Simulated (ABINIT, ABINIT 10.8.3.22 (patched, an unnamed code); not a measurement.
# CaF2 (Fluorite): G0W0 on several meshes in ABINIT

Wanted: mesh dependence and cost of G0W0 for CaF2 (Fluorite).

Method: LDA and many-body steps on it, plane waves, in ABINIT 10.8.3.22 (patched build).

Report form: the programs' logs are mostly left out.

**1. The starting structure**

It takes space group Fm-3m (No. 225, cubic). Conventional cell: a = 5.462 Å, b = 5.462 Å, c = 5.462 Å, α = 90.00°, β = 90.00°, γ = 90.00°. Ca has 8 F at 2.37 Å nearest. Nearest to F lie 4 Ca at 2.37 Å. Farther neighbours and most contacts between anions are not listed.

The cell and positions come from the Crystallography Open Database and are kept as given unless a step says otherwise.

**2. Empty states on the mesh, 4×4×4 mesh, 84 bands**

This step: ABINIT 10.8.3.22 (patched build); DFT, LDA, plane waves, norm-conserving pseudopotentials.

The sums over transitions need many empty states on a uniform mesh; this step solves for them.

The input, run.abi:

```
acell 3*1.0 Angstrom
rprim 
  0.000000000000 2.731000000000 2.731000000000
  2.731000000000 0.000000000000 2.731000000000
  2.731000000000 2.731000000000 -0.000000000000
ntypat 2
znucl 20 9
natom 3
typat 1 2 2
xred 
  0.000000000000 0.000000000000 0.000000000000
  0.250000000000 0.250000000000 0.250000000000
  0.750000000000 0.750000000000 0.750000000000
pp_dirpath "pseudos"
pseudos "Ca.upf, F.upf"
ecut 36
ngkpt 4 4 4
nshiftk 1
shiftk 0 0 0
kptopt 1
chksymbreak 0
iscf -2
irdden 1
istwfk *1
nband 84
nbdbuf 6
tolwfr 1e-09
nstep 60
prtvol 0
indata_prefix "in"
outdata_prefix "out"
tmpdata_prefix "tmp"
```

On the command line:

```
$ abinit run.abi > log
```

Elapsed: 39 s, on 1 MPI rank of Arm Neoverse V2, shared host; peak memory 0.09 GiB.

Numbers from this step:

| Quantity | Value |
| --- | --- |
| gap | 6.948 eV |
| k of the valence top | 0.5, 0.5, 0 |
| k of the conduction bottom | 0, 0, 0 |
| least direct gap | 7.206 eV |
| k points computed | 8 |
| lowest point of the top converged band, above the valence top | 73.3676 eV |

On this mesh the gap is 6.948 eV.

The density comes from a self-consistent run that is not shown.

**3. Screening, 4×4×4 mesh, 38 bands, screening to 114.3 eV**

The RPA dielectric matrix is built and inverted for each q.

This step: RPA screening on LDA, plane waves, norm-conserving pseudopotentials.

run.abi: that of step 2 with these lines changed.

```diff
@@ -21,10 +21,11 @@
 chksymbreak 0
-iscf -2
-irdden 1
 istwfk *1
-nband 84
-nbdbuf 6
-tolwfr 1e-09
-nstep 60
-prtvol 0
+occopt 1
+irdwfk 1
+optdriver 3
+nband 38
+ecuteps 4.2
+inclvkb 2
+awtr 1
+symchi 1
 indata_prefix "in"
```

On the command line:

```
$ abinit run.abi > log
```

Run time: 14 s. Hardware: 1 MPI rank; peak memory 0.18 GiB.

This step gave:

* ε∞ with local fields, on this mesh, along the program's q direction: 2.221
* the same without local fields: 2.380
* plasma frequency: 28.50 eV
* plane waves in the screening matrix: 113

Local fields lower ε∞ by 7 %. On a Γ-centred mesh this coarse the value itself is usually too large, while a short band sum pulls it down.

**4. 4×4×4**

The self-energy is evaluated for the states that the input lists, and the levels follow from it, in one-shot runs by the linearised quasiparticle equation.

This step: G0W0 on LDA, plane waves, norm-conserving pseudopotentials.

run.abi: that of step 3 with these lines changed.

```diff
@@ -24,8 +24,17 @@
 irdwfk 1
-optdriver 3
+optdriver 4
 nband 38
+gwcalctyp 0
+ecutsigx 36
+symsigma 1
+nkptgw 2
+kptgw 
+  0.5000000000 0.5000000000 0.0000000000
+  0.0000000000 0.0000000000 0.0000000000
+bdgw 
+  10 14
+  10 15
 ecuteps 4.2
-inclvkb 2
-awtr 1
-symchi 1
+irdscr 1
+ppmodel 1
 indata_prefix "in"
```

On the command line:

```
$ abinit run.abi > log
```

The job ended after 5.2 s (1 MPI rank; peak memory 0.21 GiB).

This step gave:

```yaml
g0w0_gap_on_the_points_computed: 10.73 eV
starting_gap_on_the_mesh: 6.948 eV
k_of_the_valence_top: 0.5, 0.5, 0
k_of_the_conduction_bottom: 0, 0, 0
z_at_the_valence_top: 0.812
z_at_the_conduction_bottom: 0.89
least_direct_g0w0_gap_on_the_computed_points: 11.04 eV
```

The gap on the mesh goes from 6.95 eV to 10.73 eV, a correction of +3.79 eV.

**5. Empty states on the mesh, 6×6×6 mesh, 42 bands**

This step: DFT, LDA, plane waves, norm-conserving pseudopotentials.

run.abi: that of step 4 with these lines changed.

```diff
@@ -16,3 +16,3 @@
 ecut 36
-ngkpt 4 4 4
+ngkpt 6 6 6
 nshiftk 1
@@ -21,20 +21,10 @@
 chksymbreak 0
+iscf -2
+irdden 1
 istwfk *1
-occopt 1
-irdwfk 1
-optdriver 4
-nband 38
-gwcalctyp 0
-ecutsigx 36
-symsigma 1
-nkptgw 2
-kptgw 
-  0.5000000000 0.5000000000 0.0000000000
-  0.0000000000 0.0000000000 0.0000000000
-bdgw 
-  10 14
-  10 15
-ecuteps 4.2
-irdscr 1
-ppmodel 1
+nband 42
+nbdbuf 4
+tolwfr 1e-09
+nstep 60
+prtvol 0
 indata_prefix "in"
```

On the command line:

```
$ abinit run.abi > log
```

Run time: 27 s. Hardware: 1 MPI rank; peak memory 0.09 GiB.

Numbers from this step:

- gap: 6.948 eV
- k of the valence top: 0.5, 0.5, 0
- k of the conduction bottom: 0, 0, 0
- least direct gap: 7.206 eV
- k points computed: 16
- lowest point of the top converged band, above the valence top: 38.17 eV

On this mesh the gap is 6.948 eV.

**6. Screening, 6×6×6 mesh, 38 bands, screening to 114.3 eV**

This step: RPA screening on LDA, plane waves, norm-conserving pseudopotentials.

run.abi: that of step 5 with these lines changed.

```diff
@@ -21,10 +21,11 @@
 chksymbreak 0
-iscf -2
-irdden 1
 istwfk *1
-nband 42
-nbdbuf 4
-tolwfr 1e-09
-nstep 60
-prtvol 0
+occopt 1
+irdwfk 1
+optdriver 3
+nband 38
+ecuteps 4.2
+inclvkb 2
+awtr 1
+symchi 1
 indata_prefix "in"
```

On the command line:

```
$ abinit run.abi > log
```

Wall time 83 s (1 MPI rank); peak memory 0.29 GiB.

Numbers from this step:

```yaml
eps_infinity_with_local_fields_on_this_mesh_along_the_program_s_q_direction: 2.221
the_same_without_local_fields: 2.380
plasma_frequency: 28.50 eV
plane_waves_in_the_screening_matrix: 113
```

**7. 6×6×6**

This step: G0W0 on LDA, plane waves, norm-conserving pseudopotentials.

run.abi: that of step 6 with these lines changed.

```diff
@@ -24,8 +24,17 @@
 irdwfk 1
-optdriver 3
+optdriver 4
 nband 38
+gwcalctyp 0
+ecutsigx 36
+symsigma 1
+nkptgw 2
+kptgw 
+  0.5000000000 0.5000000000 0.0000000000
+  0.0000000000 0.0000000000 0.0000000000
+bdgw 
+  10 14
+  10 15
 ecuteps 4.2
-inclvkb 2
-awtr 1
-symchi 1
+irdscr 1
+ppmodel 1
 indata_prefix "in"
```

On the command line:

```
$ abinit run.abi > log
```

Wall time 9.6 s (1 MPI rank); peak memory 0.36 GiB.

This step gave:

| Item | Value |
| --- | --- |
| G0W0 gap on the points computed | 10.75 eV |
| starting gap on the mesh | 6.948 eV |
| k of the valence top | 0.5, 0.5, 0 |
| k of the conduction bottom | 0, 0, 0 |
| Z at the valence top | 0.812 |
| Z at the conduction bottom | 0.89 |
| least direct G0W0 gap on the computed points | 11.06 eV |

Against G0W0 in ABINIT (4×4×4 mesh, 38 bands, screening to 114.3 eV, Godby-Needs plasmon pole), the gap moves by +0.017 eV.

**8. The runs together**

Times are wall times on 1 MPI rank of Arm Neoverse V2, shared host, good to a factor of about two. A run's time includes the screening step that it read.

```
  run   mesh  bands  screening cutoff (eV)  DFT gap (eV)  gap on the mesh (eV)  direct (eV)  ε∞ used  time
4×4×4  4×4×4     38                  114.3         6.948                10.735       11.042     2.22  19 s
6×6×6  6×6×6     38                  114.3         6.948                10.752       11.058     2.22  93 s
```

**9. Results**

| Item | Value |
| --- | --- |
| 4×4×4 | 10.735 eV |
| 6×6×6 | 10.752 eV |
| known limits | not at the basis limit; coarse k mesh |

What this shows: 6×6×6: +0.017 eV against 4×4×4. Bands and cutoff are finite, so the gap is not at the basis limit. The miss can reach some tenths of an eV and take either sign; the mesh is an error of its own. In the G0W0 runs levels were corrected at 2 k points alone, so a gap called «on the mesh» is the least over those, and an edge elsewhere would be missed. The 4×4×4 mesh is coarse for this cell, which bears on the long-range parts of exchange and screening.

[Paths, hosts, dates, memory and timing lines, banners, echoed tables and standing remarks are left out of the program output.]

[Logs are printed without paths, hosts, clocks, repeated set-up lines and the standing remarks that a program may print on its own settings, such as how far it seeks lower states.]

[Runs of the session that timed out or met a known fault of the program may be left out.]

[Hosts, paths, dates, database ids (printed as entryN), source tags and the programs' standing remarks are cut or masked in the printed files.]

[G0W0 gaps are taken among the corrected bands and points alone; a level outside them can change the order at an edge.]

[Where the unnamed code stands beside ABINIT at settings called matched, ABINIT's density can come from a denser mesh and the files from another edition; pairs whose starting gaps differed by over 0.03 eV were left out, so agreement reads better than it is.]
